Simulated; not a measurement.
# Bands by layer and vacuum level of monolayer HoBrO, part 3 of 5

Aim: the bands that angle-resolved photoemission would see on monolayer HoBrO, and the vacuum level. Spin–orbit coupling is left out of the bands unless a step names it.

DFT, LDA+U, plane-wave PAW, default files, scalar-relativistic.

So far, gap on the k-mesh (eV): step 2 (the crystal that the slab is cut from) 2.95.

In doubt: a part-filled 4f shell, where there is one, can sit in one of many states, so energies may not be the lowest and differences between runs may mislead; derivatives with an open 4f shell can jump between states, which bears on forces and vibrations.

## (4) Bands by layer

The main run: bands along the zone's path, the projected DOS and the planar potential.

input.yaml

```yaml
crystal:
  lattice:
    - [3.7242906587, 0.0, 0.0]
    - [0.0, 3.7242906587, 0.0]
    - [0.0, 0.0, 20.5454435403]
  atoms:
    - { symbol: Br, position: [0.0, 0.5, 0.6314007426] }
    - { symbol: Ho, position: [0.5, 0.0, 0.5550414567], spin: 4.0 }
    - { symbol: O, position: [0.0, 0.0, 0.5] }
    - { symbol: O, position: [0.5, 0.5, 0.5] }
    - { symbol: Ho, position: [0.0, 0.5, 0.4449585433], spin: 4.0 }
    - { symbol: Br, position: [0.5, 0.0, 0.3685992574] }
magnetization:
  spin_polarized: true
kpoints:
  mp_grid: { grid: [8, 8, 1] }
scf:
  occupations: { method: fermi_dirac, width: 0.02 }
  n_extra_bands: 8
hamiltonian:
  xc: lda
  pseudopotentials: { kind: paw }
  hubbard: [{ species: Ho, l: f, u_eff: 6 }]
output:
  forces: true
  write_potential: true
  volumetric_format: []
  efg: { contact_densities: true }
  dos:
    projected: true
    de: 0.05
    e_range: [-30, 12]
    method: { smearing: { sigma: 0.12, scheme: gaussian } }
  eigenstates:
    kpoints:
      - [0.5, 0.5, 0.0]
      - [0.475, 0.475, 0.0]
      - [0.45, 0.45, 0.0]
      - [0.425, 0.425, 0.0]
      - [0.4, 0.4, 0.0]
      - [0.375, 0.375, 0.0]
      # [... 40 more points ...]
      - [0.5, 0.42857143, 0.0]
      - [0.5, 0.46428571, 0.0]
    e_range: [-8.0, 6.0]
    unfold:
      supercell_matrix: [[1, 0, 0], [0, 1, 0], [0, 0, 1]]
      layers:
        axis: 3
        edges: [0.173909, 0.445576, 0.445676, 0.554324, 0.554424, 0.826091]
```

The run is started by

```bash
dft run input.yaml --threads 4 --pin off --max-ram 8192MiB --backend cpu --events-out ev --progress --plain --runs-dir out
```

Numbers of over 12 decimals in the logs are rounded to 6 here.

The program printed:

```text
[...]
Crystal: 6 atoms, lattice volume = 284.972 Å³
Basis set: ecut = 420 eV, 5565 PW (Γ)
Bands: 48, of which v1, the nominal top of the filled ones, is band 34 counted from 1 (33 counted from 0)
Symmetry: 16 space group operations
[...]
k-points: 15 of 64
[...]
SCF iter   1: F=—  HF=-28713.499118 eV  |F-HF|=—  |Δ(HF+E_count)|=         —  Δρ=5.84e-2 (↑3.77e-2 ↓5.84e-2)  dr2=2.70e1  dr2_m=1.35e0  M=8.000 μB ∫|m|=8.037 μB  β_m=0.30  ethr=3.10e-3  ⟨swp⟩=7.4  Hψ=6754  notcnv=0  defer=7
[...]
SCF iter   7: F=—  HF=-28707.659098 eV  |F-HF|=—  |Δ(HF+E_count)|=   4.32e-4  Δρ=7.38e-5 (↑7.38e-5 ↓6.35e-5)  dr2=5.00e-5  dr2_m=4.22e-6  M=8.000 μB ∫|m|=8.038 μB  β_m=0.90  ethr=6.04e-7  ⟨swp⟩=2.1  Hψ=2898  notcnv=0
Bands: 42, of which v1, the nominal top of the filled ones, is band 34 counted from 1 (33 counted from 0)
Symmetry: 4 space group operations
k-points: 21 of 64 (time reversal used)
[...]
SCF iter   1: F=—  HF=-28707.703968 eV  |F-HF|=—  |Δ(HF+E_count)|=         —  Δρ=1.17e-2 (↑8.47e-5 ↓1.17e-2)  dr2=4.23e-2  dr2_m=8.89e-2  M=8.000 μB ∫|m|=8.056 μB  ethr=1.47e-6  ⟨swp⟩=13.2  Hψ=14236  notcnv=0  defer=6
[...]
SCF iter  14: F=-28707.711801 eV  HF=-28707.711801 eV  |F-HF|=9.31e-10  |Δ(HF+E_count)|=   1.75e-9  Δρ=1.44e-7 (↑3.95e-8 ↓1.44e-7)  dr2=2.38e-11  dr2_m=1.40e-11  M=8.000 μB ∫|m|=8.062 μB  ethr=1.00e-12  ⟨swp⟩=5.7  Hψ=10596  notcnv=0
SCF 1 converged in 14 iterations: F = -28707.711801 eV  dr2 = 2.38e-11
[...]
NSCF: frozen V_eff on 48 k-points
SCF converged after 21 iterations (7 of them in the search for the orbital order of the open f shells)
an eigenvalue changed by more than its tolerance at an iteration that met the thresholds in force, so the SCF went on 1 time: the last check found none over its tolerance
Magnetization: 8.0000 μB (38.0000 up, 30.0000 down)
Absolute magnetization: 8.0480 μB (∫|ρ↑−ρ↓|, with the PAW one-centre terms)
[...]
Per-site moments (μB) at R_I (Å): [(-0.00452265, 1.264460), (3.916258, 0.898683), (-0.00177942, 0.898683), (-0.00177942, 0.898683), (3.916258, 0.898683), (-0.00452265, 1.264460)]
Free energy (F): -28707.711801 eV
[...]
Internal energy: -28707.711801 eV  (E = F + TS)
E sigma→0 (E₀):  -28707.711801 eV
Fermi energy:    0.580208 eV
[...]
--- Forces (eV/Å), atoms counted from 1 ---
  atom   1  Br     0.00865586    -0.00865586     0.17275013
  atom   2  Ho    -0.02698451     0.02698451     0.16515845
  atom   3  O      0.01833343    -0.01833343    -0.00000000
  atom   4  O      0.01833343    -0.01833343     0.00000000
  atom   5  Ho    -0.02698451     0.02698451    -0.16515845
  atom   6  Br     0.00865586    -0.00865586    -0.17275013
  max |Σ_I F_I| component: 9.56e-6 eV/Å
[...]
atom   1  Br V_zz =    -9.529508   η = 0.0254   by run symmetry: allowed
[...]
atom   2  Ho V_zz =   +14.888537   η = 0.0424   by run symmetry: allowed
[...]
atom   3  O  V_zz =    +0.900164   η = 0.0649   by run symmetry: allowed
[...]
atom   4  O  V_zz =    +0.900164   η = 0.0649   by run symmetry: allowed
[...]
atom   5  Ho V_zz =   +14.888537   η = 0.0424   by run symmetry: allowed
[...]
atom   6  Br V_zz =    -9.529508   η = 0.0254   by run symmetry: allowed
[...]
--- Band table (eV; the first three rows and the last of 42) ---
  k-point 0 ↑: bands = [... 30 lower, -2.6450, -2.2255, -2.2057, -1.6321, -1.6285, -1.4303, -1.0444, -1.0430, ... 4 higher]
  k-point 1 ↑: bands = [... 30 lower, -2.7265, -2.3525, -2.1718, -2.1353, -1.6391, -1.3615, -1.3521, -1.0908, ... 4 higher]
  k-point 2 ↑: bands = [... 30 lower, -2.8820, -2.8254, -2.7205, -2.5597, -1.6345, -1.4433, -1.4224, -1.1750, ... 4 higher]
  k-point 20 ↓: bands = [... 30 lower, 2.3867, 2.4207, 2.4384, 2.4519, 2.4829, 2.4921, 2.5345, 2.5380, ... 4 higher]
Occupation matrices written to <dir>
```

The job ended after 75 s (4 threads of Arm Neoverse V2, shared host; peak memory 1.2 GiB; 4.8 min of CPU time).

Numbers from this step:

* free energy: -28707.7118 eV
* Fermi energy: 0.5802 eV
* magnetization: 8 μB
* absolute magnetization: 8.048 μB
* site moments: -0.004523, 3.916, -0.001779, -0.001779, 3.916, -0.004523 μB
* symmetry operations: 4
* gap on the k-mesh: 3.238 eV
* share of occupied states in no projected shell: 0.003 of the occupied states in the window
* ionisation potential, upper face: 7.256 eV
* upper vacuum level less the lowest empty level (Kohn–Sham affinity): 4.018 eV
* ionisation potential, lower face: 7.256 eV

A(k,E), total, spin up over k along the path and E. Zero: valence-band maximum.

Ten even steps from '_' (0.0 eV⁻¹) to '@' (11.1 eV⁻¹), each cell a mean:
```
____________......::__________..::::::::::::::::____________
____________....::..::::::::::::----------==--::..__________
--::--::--::....__..::::..::::..________________..::--::::--
______________________......________________________________
____________________________________________________________
____________________________________________________________
____________________________________________________________
____________________________________________________________
____________________________________________________________
____________________________________________________________
____________________________________________________________
____........::::----====----========--::::::..______________
%%**++--::::::..::------::--::......------==++**++++++++**%%
..::----======++====----------==--....::::::::::------::::..
________......__........__......--==--..____::--::----..____
++++**++==------..__________________::--++++..____..::==**++
________..::::::::----==--==----==------::--==--::..________
::............::::..__________..........____..::--::::::::::
..........__________..........__________________________....
____________________________________________________________
%%%%%%%%%%%%%%%%%%%%%%%%%%%%%%%%%%%%%%%%%%%%%%%%%%%%%%%%%%%%
%%%%%%%%%%@@@@@@@@@@@@@@@@@@@@@@@@@@@@@@@@@@@@@@@@%%%%%%%%%%
```
Columns: k along the path (Å⁻¹) from 0 to 2.88; rows upwards: E (eV) from -6.08 to 6.22.

A(k,E), total, spin dn over k along the path and E. Zero: valence-band maximum.

Values in eV⁻¹, 12 rows by 16 columns, each cell a mean:
```
0.8 0.3 0.7 1.3 2.1 2.4 1.9 2.1 3.1 2.8 3.1 3.4 2.5 1.3 0.4 0.8
1.3 1.8 1.2 0.7 0.2 1.4 1.9 1.8 0.5 0.2 0.2 0.2 0.2 0.8 1.5 1.3
7.0 6.8 6.8 7.1 6.6 6.6 6.8 6.8 6.5 6.6 6.9 7.0 7.2 7.0 7.0 7.0
0.3 0.3 0.3 0.4 0.4 0.5 0.6 0.5 0.4 0.4 0.4 0.4 0.4 0.3 0.3 0.3
0.1 0.1 0.1 0.1 0.1 0.1 0.1 0.1 0.1 0.1 0.1 0.1 0.1 0.1 0.1 0.1
0.1 0.1 0.1 0.1 0.1 0.2 0.4 0.3 0.2 0.2 0.1 0.1 0.1 0.1 0.1 0.1
3.9 3.2 3.0 2.7 3.3 4.2 4.7 4.6 3.7 3.8 3.5 3.6 3.4 2.8 3.9 3.9
2.0 2.9 3.2 3.9 3.5 3.1 2.7 3.1 3.7 3.0 2.3 2.2 3.6 4.3 2.9 1.9
6.7 6.5 6.4 5.7 5.4 4.5 4.9 4.5 4.5 5.1 6.0 6.0 5.1 5.1 6.5 6.7
3.8 4.3 4.5 4.6 4.9 4.6 3.9 4.3 4.9 5.0 4.7 5.0 4.7 4.8 4.0 3.7
0.9 0.4 0.3 0.2 0.2 0.6 0.8 0.8 0.2 0.1 0.1 0.1 0.1 0.2 0.6 1.0
0.0 0.0 0.0 0.0 0.0 0.0 0.0 0.0 0.0 0.0 0.0 0.0 0.0 0.0 0.0 0.0
```
Columns: k along the path (Å⁻¹) from 0 to 2.88; rows upwards: E (eV) from -6.08 to 6.22.

A(k,E), top over k along the path and E. Zero: valence-band maximum.

Values in eV⁻¹, 12 rows by 16 columns, each cell a mean:
```
0.4 0.2 0.3 0.9 1.4 1.4 1.0 1.1 2.0 2.2 2.2 2.5 1.7 0.5 0.2 0.4
1.3 1.4 1.1 0.6 0.4 1.2 1.7 1.5 0.6 0.1 0.1 0.1 0.2 0.8 1.3 1.3
1.8 1.8 1.8 1.9 1.8 1.8 1.9 1.8 1.7 1.8 1.8 1.9 1.9 1.9 1.8 1.8
0.1 0.1 0.1 0.1 0.1 0.1 0.2 0.2 0.1 0.1 0.1 0.1 0.1 0.1 0.1 0.1
0.0 0.0 0.0 0.0 0.0 0.0 0.0 0.0 0.0 0.0 0.0 0.0 0.0 0.0 0.0 0.0
0.0 0.0 0.0 0.1 0.1 0.1 0.2 0.2 0.1 0.1 0.1 0.1 0.1 0.0 0.0 0.0
1.8 1.6 1.5 1.5 1.8 2.9 3.3 3.1 2.4 2.7 2.7 3.0 2.6 1.6 1.7 1.8
0.4 0.8 1.8 2.9 3.0 2.5 1.9 2.2 2.7 1.8 1.2 1.0 1.6 2.4 1.0 0.4
4.2 4.0 3.2 2.1 1.6 1.2 1.2 1.1 1.2 1.9 2.0 2.0 1.7 2.1 3.7 4.3
1.0 1.2 1.2 1.1 1.2 1.1 0.9 1.0 1.2 1.3 1.6 1.9 1.7 1.4 1.2 1.1
0.2 0.2 0.2 0.2 0.2 0.3 0.4 0.4 0.2 0.2 0.2 0.2 0.2 0.2 0.2 0.2
2.6 2.6 2.6 2.7 2.8 2.8 2.8 2.8 2.8 2.8 2.8 2.8 2.7 2.7 2.6 2.6
```
Columns: k along the path (Å⁻¹) from 0 to 2.88; rows upwards: E (eV) from -6.08 to 6.22.

A(k,E), middle over k along the path and E. Zero: valence-band maximum.

Ten even steps from '_' (0.0 eV⁻¹) to '@' (10.8 eV⁻¹), each cell a mean:
```
__________________....______....::::::::::::::..____________
____________......................................__________
____........______________________________________......____
____________________________________________________________
====------------::::::::::::::::::::------------------======
..........::::::::::::::::::::::::::::::::::::::::..........
____________________________________________________________
____________________________________________________________
____________________________________________________________
____________________________________________________________
____________________________________________________________
____..::--::::----------::----------..______________________
@@%%++::....................________..::::::::--==++****##@@
::--++++==--::........::::::::::........::::--------====--::
________________....____________..----::____----::..________
......::--==++++::::..........::::::--++####--..............
------======++++**####%%##%%########**++++++****++++====----
::::::::::::----==----------::--------::::::::------::::::::
------::::..______..............__________________....::----
____________________________________________________________
========--==================================================
======================++++++++++============================
```
Columns: k along the path (Å⁻¹) from 0 to 2.88; rows upwards: E (eV) from -6.08 to 6.22.

Peaks of A(k,E) at the labelled points: for each region the eleven nearest the zero at most, each over 6 % of that point's highest, and the highest may be left out; weight and spread sum the levels within three half widths or 0.3 eV, so near peaks share levels. Peaks of the spectral function, the first 40 of 99 rows:

| point | weight on | E (eV) | A (1/eV) | weight near the peak | rms spread of levels (eV) |
| --- | --- | --- | --- | --- | --- |
| M | total | -4.12 | 7.55 | 4 | 0.11 |
| M | total | -3.96 | 9.386 | 4 | 0.11 |
| M | total | -3.86 | 12.47 | 4 | 0.11 |
| M | total | -3.2 | 10.18 | 5 | 0.138 |
| M | total | -2.94 | 14.64 | 5 | 0.126 |
| M | total | -2.82 | 10.44 | 6 | 0.194 |
| M | total | -2.46 | 34.36 | 8 | 0.048 |
| M | total | -1.02 | 22.76 | 6 | 0.094 |
| M | total | -0.88 | 13.46 | 12 | 0.16 |
| M | total | -0.7 | 31.24 | 9 | 0.113 |
| M | total | 3.5 | 31.18 | 8 | 0.05 |
| M | top | -5.3 | 5.592 | 1.531 | 0.064 |
| M | top | -3.84 | 1.577 | 0.437 | 0.11 |
| M | top | -3.2 | 2.533 | 1.299 | 0.136 |
| M | top | -2.94 | 4.055 | 1.334 | 0.124 |
| M | top | -2.82 | 3.033 | 2.02 | 0.203 |
| M | top | -2.46 | 16.18 | 3.775 | 0.048 |
| M | top | -1.02 | 1.525 | 0.389 | 0.107 |
| M | top | -0.68 | 8.041 | 1.885 | 0.072 |
| M | top | 3.5 | 8.076 | 2.08 | 0.05 |
| M | top | 5 | 5.224 | 1.62 | 0.117 |
| M | top | 5.22 | 5.435 | 1.62 | 0.117 |
| M | middle | -4.12 | 5.973 | 3.125 | 0.11 |
| M | middle | -3.96 | 7.445 | 3.125 | 0.11 |
| M | middle | -3.86 | 9.33 | 3.125 | 0.11 |
| M | middle | -3.2 | 5.075 | 2.382 | 0.14 |
| M | middle | -2.94 | 6.474 | 2.316 | 0.129 |
| M | middle | -2.48 | 2.035 | 0.448 | 0.051 |
| M | middle | -1.02 | 19.7 | 5.217 | 0.091 |
| M | middle | -0.88 | 10.79 | 7.845 | 0.15 |
| M | middle | -0.7 | 16.7 | 5.226 | 0.115 |
| M | middle | 3.5 | 14.94 | 3.817 | 0.05 |
| M | middle | 5 | 2.678 | 0.757 | 0.116 |
| Γ | total | -2.98 | 22.19 | 8 | 0.155 |
| Γ | total | -2.76 | 9.462 | 6 | 0.129 |
| Γ | total | -2.64 | 8.405 | 3 | 0.108 |
| Γ | total | -1.6 | 12.85 | 3 | 0.135 |
| Γ | total | -1.32 | 8.516 | 5 | 0.196 |
| Γ | total | -1.18 | 13.9 | 4 | 0.111 |
| Γ | total | -1.02 | 8.165 | 3 | 0.078 |

The DOS has structure finer than the step of the table below, so its rows give means over 1 eV, whole bins alone (the curve runs from -24.5 to 5.10 eV). Peaks (eV: height): total -21.7: 16.8, -6.1: 28.8, -5.3: 23.2, 3.5: 27.4; Ho 4f -6.1: 28.3, -5.3: 22.8, -3.0: 9.80, 3.5: 26.7; Br 4p -2.5: 2.55, -1.8: 4.18, -1.2: 4.47, -0.6: 8.81; O 2p -3.3: 3.80, -2.7: 3.28, -1.2: 3.84, -0.6: 4.16; Ho 5d -13.2: 1.44, -3.3: 1.27, -2.7: 1.44, -1.3: 0.846.

Table of DOS by E, zero at the valence-band maximum; means over each step; 7 of 10 lines; values in states/eV/cell:

| E (eV) | total | Ho 4f | Br 4p | O 2p | Ho 5d | Ho 6s | Ho 6p |
| --- | --- | --- | --- | --- | --- | --- | --- |
| -24 | 0 | 0 | 0 | 0 | 0 | 0 | 0 |
| -23 | 1.26 | 0.00114 | 0.00451 | 0.00833 | 0.0421 | 0.0183 | 0 |
| -22 | 6.03 | 0.00250 | 0.0150 | 0.0972 | 0.102 | 0.0366 | 0 |
| -21 | 3.65 | 0.00110 | 0.00908 | 0.0868 | 0.0462 | 0.00890 | 0 |
| -20 | 1.06 | 1.1e-4 | 0.00184 | 0.0155 | 0.00467 | 0.00220 | 0 |
| -19 | 0 | 0 | 0 | 0 | 0 | 0 | 0 |
| -18 | 0 | 0 | 0 | 0 | 0 | 0 | 0 |
| -17 | 0 | 0 | 0 | 0 | 0 | 0 | 0 |
| -16 | 0.781 | 0.0136 | 4.4e-4 | 4.3e-4 | 0.0964 | 0.0588 | 0.0679 |
| -15 | 3.21 | 0.0325 | 0.00121 | 0.00245 | 0.423 | 0.113 | 0.486 |
| -14 | 0.0772 | 1.6e-4 | 5.3e-5 | 8.5e-5 | 0.00708 | 0.00643 | 0.00321 |
| -13 | 3.94 | 0.00966 | 0.00389 | 0.00189 | 0.466 | 0.126 | 0.0347 |
| -12 | 0 | 0 | 0 | 0 | 0 | 0 | 0 |
| -11 | 0 | 0 | 0 | 0 | 0 | 0 | 0 |
| -10 | 0 | 0 | 0 | 0 | 0 | 0 | 0 |
| -9 | 0 | 0 | 0 | 0 | 0 | 0 | 0 |
| -8 | 0 | 0 | 0 | 0 | 0 | 0 | 0 |
| -7 | 3.8e-4 | 3.7e-4 | 0 | 6.5e-6 | 0 | 0 | 0 |
| -6 | 8.34 | 8.18 | 0.00624 | 0.0798 | 0.0205 | 0.00430 | 0.00360 |
| -5 | 5.66 | 5.55 | 0.00755 | 0.0612 | 0.0137 | 0.00266 | 0.00320 |
| -4 | 2.39 | 0.426 | 0.287 | 1.06 | 0.459 | 0.0790 | 0.0287 |
| -3 | 10.8 | 5.12 | 1.38 | 2.87 | 1.17 | 0.101 | 0.0997 |
| -2 | 5.36 | 0.438 | 2.62 | 1.45 | 0.586 | 0.137 | 0.0434 |
| -1 | 8.58 | 0.256 | 4.76 | 2.88 | 0.497 | 0.0528 | 0.0428 |
| 0 | 2.83 | 0.0636 | 1.49 | 1.17 | 0.0604 | 0.00446 | 0.0192 |
| 1 | 0 | 0 | 0 | 0 | 0 | 0 | 0 |
| 2 | 0 | 0 | 0 | 0 | 0 | 0 | 0 |
| 3 | 4.49 | 4.38 | 0.0198 | 0.0272 | 0.0543 | 0.00299 | 2.4e-4 |
| 4 | 3.52 | 3.40 | 0.0146 | 0.0463 | 0.0312 | 0.0133 | 3.5e-4 |

Simulated valence spectra by photon energy, shown to 13 eV, since a deeper line would dwarf them at some energies; the 100 % can be that line's tail at the edge; this run's widths, added to any smearing of the DOS itself: Gaussian 0.2 eV, Lorentzian 0.1 eV. Table of intensity by binding energy, zero at the valence-band maximum; values in % of the maximum within 13 eV:

| binding energy (eV) | 21.2 eV | 60 eV | 1486.7 eV | 2984.3 eV | 5414.7 eV |
| --- | --- | --- | --- | --- | --- |
| -1 | 0.773 | 0.349 | 0.130 | 0.209 | 0.367 |
| 0 | 16.8 | 6.90 | 1.50 | 3.05 | 6.08 |
| 1 | 66.1 | 24.3 | 6.68 | 13.4 | 26.6 |
| 2 | 43.6 | 17.7 | 5.69 | 10.1 | 18.9 |
| 3 | 48.0 | 61.2 | 42.4 | 45.5 | 51.6 |
| 4 | 21.1 | 14.6 | 4.34 | 5.65 | 8.32 |
| 5 | 1.70 | 12.2 | 12.0 | 12.0 | 12.1 |
| 6 | 8.46 | 88.9 | 89.0 | 89.1 | 89.1 |
| 7 | 0.255 | 1.17 | 1.11 | 1.13 | 1.19 |
| 8 | 0.127 | 0.337 | 0.301 | 0.324 | 0.382 |
| 9 | 0.0850 | 0.177 | 0.151 | 0.177 | 0.246 |
| 10 | 0.0622 | 0.119 | 0.0993 | 0.134 | 0.229 |
| 11 | 0.0479 | 0.0977 | 0.0837 | 0.142 | 0.306 |
| 12 | - | 0.118 | 0.120 | 0.285 | 0.759 |

[end of part 3 of 5]

[Logs are printed without paths, hosts, clocks, repeated set-up lines and the standing remarks that a program may print on its own settings, such as how far it seeks lower states.]

[Hosts, paths, dates, database ids (printed as entryN), source tags and the programs' standing remarks are cut or masked in the printed files.]

[Maps of the electrostatic potential energy from the program leave out the sawtooth potential of an applied field or a dipole correction, so their vacuum need not be flat; work functions include it.]
